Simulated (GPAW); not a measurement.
# Cs2O (R-3m): G0W0 with GPAW, start to end

Wanted: ground state, empty states, screening and self-energy for Cs2O (R-3m).

Calculated with GPAW 26.7.0; LDA and many-body steps on it, plane waves.

### Step 1. Starting point

It takes space group R-3m (No. 166, trigonal). Conventional cell: a = 4.256 Å, b = 4.256 Å, c = 18.990 Å, α = 90.00°, β = 90.00°, γ = 120.00°. Nearest to Cs lie 3 O at 2.86 Å. Nearest to O lie 6 Cs at 2.86 Å. Farther neighbours and most contacts between anions are not listed.

The cell and positions come from the Crystallography Open Database and are kept as given unless a step says otherwise. Spin-orbit coupling is left out unless a step names it.

### Step 2. Ground state

This step: GPAW 26.7.0; DFT, LDA, plane waves, PAW.

The ground-state density comes first.

Input file run.py:

```python
import json
import numpy as np
from gpaw.mpi import world
from ase import Atoms
from gpaw import GPAW, PW, FermiDirac

atoms = Atoms(['Cs', 'Cs', 'O'],
    cell=[[2.1280000000, 1.2286013728, 6.3300000000],
      [-2.1280000000, 1.2286013728, 6.3300000000],
      [0.0000000000, -2.4572027457, 6.3300000000]],
    scaled_positions=[[0.2560000000, 0.2560000000, 0.2560000000],
      [0.7440000000, 0.7440000000, 0.7440000000],
      [0.0000000000, 0.0000000000, 0.0000000000]],
    pbc=(True, True, True))
calc = GPAW(mode=PW(600),
    xc='LDA',
    kpts={'size': (6, 6, 6), 'gamma': True},
    occupations=FermiDirac(0.001),
    nbands=-7,
    convergence={'density': 1e-6, 'bands': -3},
    maxiter=100,
    txt='gs.txt')
atoms.calc = calc
res = {'energy': atoms.get_potential_energy()}
kpts = calc.get_ibz_k_points()
res['kpts'] = kpts
res['eigenvalues'] = [calc.get_eigenvalues(kpt=k) for k in range(len(kpts))]
res['n_electrons'] = calc.get_number_of_electrons()
calc.write('gs.gpw')

if world.rank == 0:
    with open('result.json', 'w') as f:
        json.dump(res, f, default=lambda x: x.tolist())
```

Command:

```
$ mpirun -n 4 gpaw python run.py
```

Numbers of over 12 decimals in the logs are rounded to 6 here.

The program printed:

```text
__  _  _
 | _ |_)|_||  |
 |__||  | ||/\| - 26.7.0

Input parameters:
  mode=PW(ecut=600.0),
  convergence={'density': 1e-06, 'bands': -3},
  kpts=MonkhorstPack(size=(6, 6, 6), gamma=True),
  maxiter=100,
  nbands=-7,
  occupations=Occupations(name='fermi-dirac', width=0.001, fixmagmom=False),
  xc=XC(name='LDA')
  [... matrices ...]
Diagonalizing LCAO Hamiltonian
Converting LCAO to pw mode

       Cs

       Cs

       O

Atoms  # Å, Bohr magnetons
|   | symbol |         x |         y |         z |    initial magnetic moments |
| 0 |     Cs | -0.000000 | -0.000000 |  4.861440 | ( 0.0000,  0.0000,  0.0000) |
| 1 |     Cs | -0.000000 | -0.000000 | 14.128560 | ( 0.0000,  0.0000,  0.0000) |
| 2 |      O |  0.000000 |  0.000000 |  0.000000 | ( 0.0000,  0.0000,  0.0000) |

Unit cell  # Å
| periodic |         x |         y |        z |  lengths |    angles |
|      yes |  2.128000 |  1.228601 | 6.330000 | 6.790195 | 36.527664 |
|      yes | -2.128000 |  1.228601 | 6.330000 | 6.790195 | 36.527664 |
|      yes |  0.000000 | -2.457203 | 6.330000 | 6.790195 | 36.527664 |

Number of symmetries: 12
Symmetry operations  # r_c * U_cc + t_c -> r_c
|    | kind |            matrix            |
|  0 |  E   |  1, 0, 0,  0, 1, 0,  0, 0, 1 |
|  1 |  σ   |  1, 0, 0,  0, 0, 1,  0, 1, 0 |
|  2 |  σ   |  0, 1, 0,  1, 0, 0,  0, 0, 1 |
|  3 |  C3  |  0, 1, 0,  0, 0, 1,  1, 0, 0 |
|  4 |  C3  |  0, 0, 1,  1, 0, 0,  0, 1, 0 |
|  5 |  σ   |  0, 0, 1,  0, 1, 0,  1, 0, 0 |
|  6 |  C2  |  0, 0,-1,  0,-1, 0, -1, 0, 0 |
|  7 |  S6  |  0, 0,-1, -1, 0, 0,  0,-1, 0 |
|  8 |  S6  |  0,-1, 0,  0, 0,-1, -1, 0, 0 |
|  9 |  C2  |  0,-1, 0, -1, 0, 0,  0, 0,-1 |
| 10 |  C2  | -1, 0, 0,  0, 0,-1,  0,-1, 0 |
| 11 |  i   | -1, 0, 0,  0,-1, 0,  0, 0,-1 |

BZ-sampling:
  Number of BZ points: 216
  Number of IBZ points: 32

  Monkhorst-Pack size: [6, 6, 6]
  Monkhorst-Pack shift: [0.083333, 0.083333, 0.083333]

K-points  # in reciprocal-cell coordinates
|     |                                coordinates |     weight |
|   0 | (  0.00000000,   0.00000000,   0.00000000) | 0.00462963 |
|   1 | (  0.16666667,   0.00000000,  -0.16666667) | 0.02777778 |
|   2 | (  0.16666667,   0.00000000,   0.00000000) | 0.02777778 |
|   3 | (  0.16666667,   0.16666667,  -0.16666667) | 0.02777778 |
|   4 | (  0.16666667,   0.16666667,   0.00000000) | 0.02777778 |
|   5 | (  0.16666667,   0.16666667,   0.16666667) | 0.00925926 |
|   6 | (  0.33333333,  -0.16666667,  -0.16666667) | 0.02777778 |
|   7 | (  0.33333333,   0.00000000,  -0.33333333) | 0.02777778 |
|   8 | (  0.33333333,   0.00000000,  -0.16666667) | 0.05555556 |
|   9 | (  0.33333333,   0.00000000,   0.00000000) | 0.02777778 |
| ... |                                            |            |
|  31 | (  0.50000000,   0.50000000,   0.50000000) | 0.00462963 |

Plane wave coefficients: 3349
Cutoff: 600.0 eV

Spin-components: 1 (collinear spins)
Bands:           19
Projectors:      15
Spin-degeneracy: 2
Datatype:        complex128

  Storage: CPU
  Wave functions: 32_345_600 bytes (8_086_400 per core)
  Projectors: 37_452_800 bytes (9_363_200 per core)
  [... matrices ...]
Parallelization:
  kpt:    4
  domain: 1
  band:   1

Density:
  Valence electrons: 24.0
  Components: 1
  Grid points: [40 40 40]
  Charge: 0.0  # |e|

Potential:
  Grid points: [40 40 40]

species:
  Cs:
    name:    Caesium
    Z:       55.0
    valence: 9
    core:    46
    charge:  0.0  # [|e|]
    compensation charges:
      type: gauss
      rc: 0.33  # [Å]
      lmax: 2
    cutoffs:
      filter: 2.06  # [Å]
      core: 2.51  # [Å]
    projectors
    | kind |    occ | energy [eV] | rcut [Å] |
    |   5s |  2.000 |     -26.872 |    1.164 |
    |   6s |  1.000 |      -2.224 |    1.164 |
    |   5p |  6.000 |     -13.611 |    1.058 |
    |    p |        |      13.601 |    1.058 |
    |    d |        |       0.000 |    1.058 |

    Using partial waves for Cs as LCAO basis

  O:
    name:    Oxygen
    Z:       8.0
    valence: 6
    core:    2
    charge:  0.0  # [|e|]
    compensation charges:
      type: gauss
      rc: 0.21  # [Å]
      lmax: 2
    cutoffs:
      filter: 1.17  # [Å]
      core: 0.83  # [Å]
    projectors
    | kind |    occ | energy [eV] | rcut [Å] |
    |   2s |  2.000 |     -23.752 |    0.688 |
    |   2p |  4.000 |      -9.195 |    0.598 |
    |    s |        |       3.459 |    0.688 |
    |    p |        |      18.016 |    0.598 |
    |    d |        |       0.000 |    0.619 |

    Using partial waves for O as LCAO basis

Reference energy: -425296.438600  # eV

eigensolver:
  PPCG
  Converge bands: -3
  niter=2

density mixing:
  MSR1-Mixer
  Pratt-step length: 0.05
  Maximum mixing coefficient: 0.75
  Old densities: 10
  SVD Regularization: 0.005
  Good broyden scale: 1.0
  Trust region scale: 1.0
  Backstep threshold: 4.0
  History deletion threshold: 6.0
  Fourier metric: weight=20.0, sigma=0.015

occupation numbers:
  Fermi-Dirac:
    width: 0.0010  # eV

poisson solver:
  ecut: 4800.0  # eV

xc functional:
  name: None

Initialization done in: 1.336 s

convergence criteria:
- Maximum integral of absolute [dens]ity change: 1e-06 electrons / valence electron
- Maximum [total energy] change in last 3 cyles: 0.0005 eV / valence electron
- Maximum integral of absolute [eigenst]ate change: 4e-08 eV^2 / valence electron
maximum number of iterations: 100

SCF iterations
|iter     |     time |      energy | eigst |  dens |
|iter:   1|  |  -15.202180 | +1.30 |       |
|iter:   2|  |  -14.007357 | +0.27 | -0.93 |
|iter:   3|  |  -11.491821 | -0.54 | -0.98 |
|iter:   4|  |  -11.267576 | -1.34 | -1.26 |
|iter:   5|  |  -11.223038 | -1.59 | -1.53 |
|iter:   6|  |  -11.187887 | -2.14 | -1.81 |
|iter:   7|  |  -11.183424 | -2.71 | -2.21 |
|iter:   8|  |  -11.183304c| -3.27 | -2.84 |
|iter:   9|  |  -11.183284c| -4.15 | -3.47 |
|iter:  10|  |  -11.183284c| -5.27 | -4.17 |
|iter:  11|  |  -11.183284c| -6.00 | -4.86 |
|iter:  12|  |  -11.183284c| -7.19 | -5.20 |
|iter:  13|  |  -11.183284c| -8.38c| -5.92 |
|iter:  14|  |  -11.183284c| -8.81c| -6.66c|

Converged in 14 steps
SCF loop duration: 21.371 s (1.526 s/step)
Energy contributions relative to reference atoms: (reference = -425296.438600)
  [... matrices ...]
Energy contributions:
  Kinetic:           4.945961
  Coulomb:          -1.084693
  Zero:              0.097361
  External:          0.000000
  Xc:              -15.141913
  Entropy:          -0.000000
  Spinorbit:         0.000000
  ----------------------------
  Free energy:     -11.183284
  Extrapolated:    -11.183284

dipole moment: (0.000000, 0.000000, -53.346775)  # |e|*Ang

Fermi level: 5.719
Eigenvalues  # (at kpt = [0.000, 0.000, 0.000])
| band index |      eig [eV] | occ [0-2] |
|          0 |       -16.442 |     2.000 |
|        ... |               |           |
|          4 |        -2.716 |     2.000 |
|          5 |        -2.716 |     2.000 |
|          6 |        -2.458 |     2.000 |
|          7 |        -2.458 |     2.000 |
|          8 |        -2.301 |     2.000 |
|          9 |         4.155 |     2.000 |
|         10 |         4.502 |     2.000 |
|         11 |         4.502 |     2.000 |
|         12 |         6.078 |     0.000 |
|         13 |         8.677 |     0.000 |
|         14 |         9.836 |     0.000 |
|         15 |         9.836 |     0.000 |
|         16 |        11.026 |     0.000 |
|         17 |        11.135 |     0.000 |
|         18 |        11.135 |     0.000 |

Gap: 0.945 eV
Transition (v -> c):
  (s=0, k=19, n=11, [0.50, 0.00, 0.00]) -> (s=0, k=0, n=12, [0.00, 0.00, 0.00])
Direct/indirect transitions are different
Direct gap: 1.576 eV
Transition at: (s=0, k=0, n=11, [0.00, 0.00, 0.00])
# Writing to gs.gpw (mode='')
  [... matrices ...]
```

Wall time 24 s (4 MPI ranks of Arm Neoverse V1, shared host); peak memory 0.9 GiB; 98 s of CPU time.

Numbers from this step:

- total energy: -11.18 eV
- gap: 0.9453 eV
- k of the valence top: 0.5, 0, 0
- k of the conduction bottom: 0, 0, 0
- least direct gap: 1.576 eV

The gap is indirect, with the least direct gap 0.63 eV higher.

### Step 3. Empty states on the mesh, 4×4×4 mesh, 235 bands

The sums over transitions need many empty states on a uniform mesh; this step solves for them.

Input file run.py:

```python
import json
import numpy as np
from gpaw.mpi import world
from gpaw import GPAW

calc = GPAW('gs.gpw').fixed_density(kpts={'size': (4, 4, 4), 'gamma': True},
    nbands=274,
    convergence={'bands': 235},
    txt='nscf.txt')
calc.write('full.gpw', mode='all')
res = {}
kpts = calc.get_ibz_k_points()
res['kpts'] = kpts
res['eigenvalues'] = [calc.get_eigenvalues(kpt=k) for k in range(len(kpts))]
res['n_electrons'] = calc.get_number_of_electrons()

if world.rank == 0:
    with open('result.json', 'w') as f:
        json.dump(res, f, default=lambda x: x.tolist())
```

Command:

```
$ mpirun -n 4 gpaw python run.py
```

The program printed:

```text
Diagonalizing LCAO Hamiltonian
Converting LCAO to pw mode
convergence criteria:
- Maximum integral of absolute [eigenst]ate change: 4e-08 eV^2 / valence electron
maximum number of iterations: 100

SCF iterations
|iter     |     time |      energy | eigst |  dens |
|iter:   1|  |             | +4.66 |       |
|iter:   2|  |             | +3.51 |       |
|iter:   3|  |             | +2.44 |       |
[...]
|iter:  15|  |             | -6.81 |       |
|iter:  16|  |             | -7.17 |       |
|iter:  17|  |             | -7.46c|       |
SCF steps: 17
  __  _  _
 | _ |_)|_||  |
 |__||  | ||/\| - 26.7.0

Input parameters:
  mode=PW(ecut=600.0),
  convergence={'bands': 235},
  gpts=array([40, 40, 40]),
  kpts=MonkhorstPack(size=(4, 4, 4), gamma=True),
  maxiter=100,
  nbands=274,
  occupations=Occupations(name='fermi-dirac', width=0.001, fixmagmom=False),
  parallel={},
  xc=XC(name='LDA')
# Writing to full.gpw (mode='all')
  [... matrices ...]

timing:  # [seconds]
  Total: 0.071  # ━━━━━━━━━━━━━━━━━━━━━━━━━━━━━━━━━━━━━━━━━━━━━━━━━━━━━━━━━━━
```

Run time: 3.8 min. Hardware: 4 MPI ranks; peak memory 1.3 GiB; 15 min of CPU time.

This step gave:

```
gap                                                           : 0.9453 eV
k of the valence top                                          : 0.5, 0, 0
k of the conduction bottom                                    : 0, 0, 0
least direct gap                                              : 1.576 eV
k points computed                                             : 13
lowest point of the top converged band, above the valence top : 89.6274 eV
```

On this mesh the gap is 0.945 eV.

### Step 4. Screening and self-energy, 4×4×4 mesh, 104 bands, screening to 60 eV

G0W0 replaces the xc potential by the self-energy, built once from these orbitals. Only a window of levels is corrected, while the sums run over the empty bands that the input names.

This step: G0W0 on LDA, plane waves, PAW.

Input file run.py:

```python
import json
import numpy as np
from gpaw.mpi import world
from gpaw.response.g0w0 import G0W0

gw = G0W0('full.gpw',
    filename='gw',
    kpts=[0, 6],
    bands=(10, 14),
    ecut=60,
    nbands=104,
    integrate_gamma='WS',
    ppa=True)
gw.calculate()
res = {mode: {k: v for k, v in r.items() if k != 'sigma_eskwn'}
       for mode, r in gw.all_results.items()}

if world.rank == 0:
    with open('result.json', 'w') as f:
        json.dump(res, f, default=lambda x: x.tolist())
```

Command:

```
$ mpirun -n 4 gpaw python run.py
```

The program printed:

```text
Using integrator: PointIntegrator
FrequencyGridDescriptor(from 0.000+0.000j to 0.000+27.211j eV, 2 points)
Nonperiodic BCs:  [False False False]
Using integrator: PointIntegrator
FrequencyGridDescriptor(from 0.000+0.000j to 0.000+27.211j eV, 2 points)
Nonperiodic BCs:  [False False False]
  ___  _ _ _
 |   || | | |
 | | || | | |
 |__ ||_____|
 |___|

BZ k-points: Symmetries present (total): 12

  [... matrices ...]
64 k-points: 4 x 4 x 4 Monkhorst-Pack grid + [1/8,1/8,1/8]
13 k-points in the irreducible part of the Brillouin zone
       k-points in crystal coordinates                weights
   0:     0.00000000    0.00000000    0.00000000          1/64
   1:     0.25000000    0.00000000   -0.25000000          6/64
   2:     0.25000000    0.00000000    0.00000000          6/64
   3:     0.25000000    0.25000000   -0.25000000          6/64
   4:     0.25000000    0.25000000    0.00000000          6/64
   5:     0.25000000    0.25000000    0.25000000          2/64
   6:     0.50000000    0.00000000    0.00000000          3/64
   7:     0.50000000    0.25000000   -0.25000000          6/64
   8:     0.50000000    0.25000000    0.00000000         12/64
   9:     0.50000000    0.25000000    0.25000000          6/64
          ...
  12:     0.50000000    0.50000000    0.50000000          1/64

Distributing spins, k-points and bands (1 x 2 x 4) over 4 processes
Number of blocks: 1

Quasi particle states:
k-points (IBZ indices): [0, 6]
Band range: (10, 14)
  [... matrices ...]
Computational parameters:
Plane wave cut-off: 60 eV
Number of bands: 104
Coulomb cutoff: None
Broadening: 0.1 eV

fxc modes: GW
Kernel: RPA
Using Godby-Needs plasmon-pole approximation:
  Fitting energy: i*E0, E0 = 1.000 Hartree
Summing all q:

Calculating screened Coulomb potential
No Coulomb truncation
FrequencyGridDescriptor(from 0.000+0.000j to 0.000+27.211j eV, 2 points)
Removing empty qpoint cache files...

Calculating chi0 body with:
    Ground state adapter containing:
    Number of spins: 1
    Number of kpoints: 64
    Number of irreducible kpoints: 13
    Number of completely occupied states: 12
    Number of partially occupied states: 12
    Occupied states memory: 11.71875 M / cpu

    Linear response parametrization:
    q_c: [0.0, 0.0, 0.0]
    Number of frequency points: 2
    Planewave cutoff: 60.0
    Number of bands: 104
    Number of planewaves: 103
    Broadening (eta): 1e-06
    comm.size: 4
    kncomm.size: 4
    blockcomm.size: 1

    Memory estimate of potentially large arrays:
        chi0_wGG: 0.323761 M / cpu
Integrating chi0 body.

Symmetries of q_c:
    Direct symmetries (Uq -> q): 12
    Indirect symmetries (TUq -> q): 0
In total 12 allowed symmetries.

  [... matrices ...]
13 groups of equivalent kpoints. 79.6875% reduction.

Integral kind: response function
Integrating chi0 head and wings.

Symmetries of q_c:
    Direct symmetries (Uq -> q): 12
    Indirect symmetries (TUq -> q): 0
In total 12 allowed symmetries.

  [... matrices ...]
13 groups of equivalent kpoints. 79.6875% reduction.

Integral kind: response function wings

Calculating chi0 body with:
    Ground state adapter containing:
    Number of spins: 1
    Number of kpoints: 64
    Number of irreducible kpoints: 13
    Number of completely occupied states: 12
    Number of partially occupied states: 12
    Occupied states memory: 11.71875 M / cpu

    Linear response parametrization:
[... the further q-points ...]

Results:
f:      Occupation numbers
eps:     KS-eigenvalues [eV]
vxc:     KS vxc [eV]
exx:     Exact exchange [eV]
sigma:   Self-energies [eV]
dsigma:  Self-energy derivatives
Z:       Renormalization factors
qp:      QP-energies [eV]

k-point 0 (0): (0.000, 0.000, 0.000)                GW
band       f     eps     vxc     exx   sigma  dsigma       Z      qp
                                                                   GW
  10   1.000   4.502 -17.801 -22.489   4.549  -0.366   0.732   4.401
  11   1.000   4.502 -17.801 -22.489   4.549  -0.366   0.732   4.401
  12   0.000   6.078  -8.881  -4.831  -3.235  -0.189   0.841   6.764
  13   0.000   8.677 -12.075  -8.025  -2.756  -0.236   0.809   9.724

k-point 1 (6): (0.500, 0.000, 0.000)                GW
band       f     eps     vxc     exx   sigma  dsigma       Z      qp
                                                                   GW
  10   1.000   4.884 -18.752 -23.384   4.576  -0.358   0.736   4.843
  11   1.000   5.133 -19.029 -23.433   4.402  -0.349   0.741   5.132
  12   0.000   8.026  -9.709  -5.662  -3.123  -0.204   0.831   8.794
  13   0.000   8.347  -9.430  -4.841  -3.500  -0.197   0.836   9.257
```

Run time: 3 min. Hardware: 4 MPI ranks; peak memory 2.2 GiB.

This step gave:

```
G0W0 gap on the points computed              : 1.632 eV
least direct G0W0 gap on the computed points : 2.363 eV
Z at the valence top                         : 0.7414
Z at the conduction bottom                   : 0.8412
starting gap on the mesh                     : 0.9453 eV
k of the valence top                         : 0.5, 0, 0
k of the conduction bottom                   : 0, 0, 0
```

The gap on the mesh goes from 0.95 eV to 1.63 eV, a correction of +0.69 eV.

Limits: finite bands, cutoff and mesh; no spin-orbit coupling. v1 is the top filled band, c1 the lowest empty one. Levels before and after the correction, in eV, zero at the valence-band top of each column:

|  | conduction bottom | valence top |
| --- | --- | --- |
| Kohn-Sham | 0.95 | 0.00 |
| G0W0 | 1.63 | 0.00 |

|  | level | energy (eV) |
| --- | --- | --- |
| Kohn-Sham | Γ v2-v1 | -0.631 |
| Kohn-Sham | Γ c1 | 0.945 |
| Kohn-Sham | Γ c2 | 3.544 |
| Kohn-Sham | (0.5 0 0) v2 | -0.249 |
| Kohn-Sham | (0.5 0 0) v1 | 0.000 |
| Kohn-Sham | (0.5 0 0) c1 | 2.893 |
| Kohn-Sham | (0.5 0 0) c2 | 3.214 |
| G0W0 | Γ v2-v1 | -0.731 |
| G0W0 | Γ c1 | 1.632 |
| G0W0 | Γ c2 | 4.592 |
| G0W0 | (0.5 0 0) v2 | -0.289 |
| G0W0 | (0.5 0 0) v1 | 0.000 |
| G0W0 | (0.5 0 0) c1 | 3.662 |
| G0W0 | (0.5 0 0) c2 | 4.126 |

### Step 5. Where the time went

Times are wall times on 4 MPI ranks of Arm Neoverse V1, shared host, good to a factor of about two.

| step | time | share | memory (GiB) |
| --- | --- | --- | --- |
| ground state | 24 s | 6 % | 0.9 |
| empty states on the mesh | 3.8 min | 53 % | 1.3 |
| screening and self-energy | 3 min | 41 % | 2.2 |

### Step 6. What came out

```yaml
lda_gap: 0.95 eV, indirect
g0w0_gap_on_the_mesh: 1.63 eV
gw_settings: 4×4×4 mesh, 104 bands, screening to 60 eV, Godby-Needs plasmon pole
known_limits: not at the basis limit; no spin-orbit coupling
```

G0W0 moves the gap on the mesh from 0.95 eV to 1.63 eV (+0.69 eV), with Z of 0.74 and 0.84 at the edges. Only 2 of the mesh's irreducible points were corrected, so a valley elsewhere could overtake. Bands and cutoff are finite, so the gap is not at the basis limit. The miss can reach some tenths of an eV and take either sign; the mesh is an error of its own. These stock PAW sets were not made for GW. In the G0W0 run levels were corrected at 2 k points alone, so a gap called «on the mesh» is the least over those, and an edge elsewhere would be missed. The many-body steps are scalar-relativistic: spin-orbit coupling is not in them.

[Paths, hosts, dates, memory and timing lines, banners, echoed tables and standing remarks are left out of the program output.]

[Logs are printed without paths, hosts, clocks, repeated set-up lines and the standing remarks that a program may print on its own settings, such as how far it seeks lower states.]

[Runs of the session that timed out or met a known fault of the program may be left out.]

[Hosts, paths, dates, database ids (printed as entryN), source tags and the programs' standing remarks are cut or masked in the printed files.]
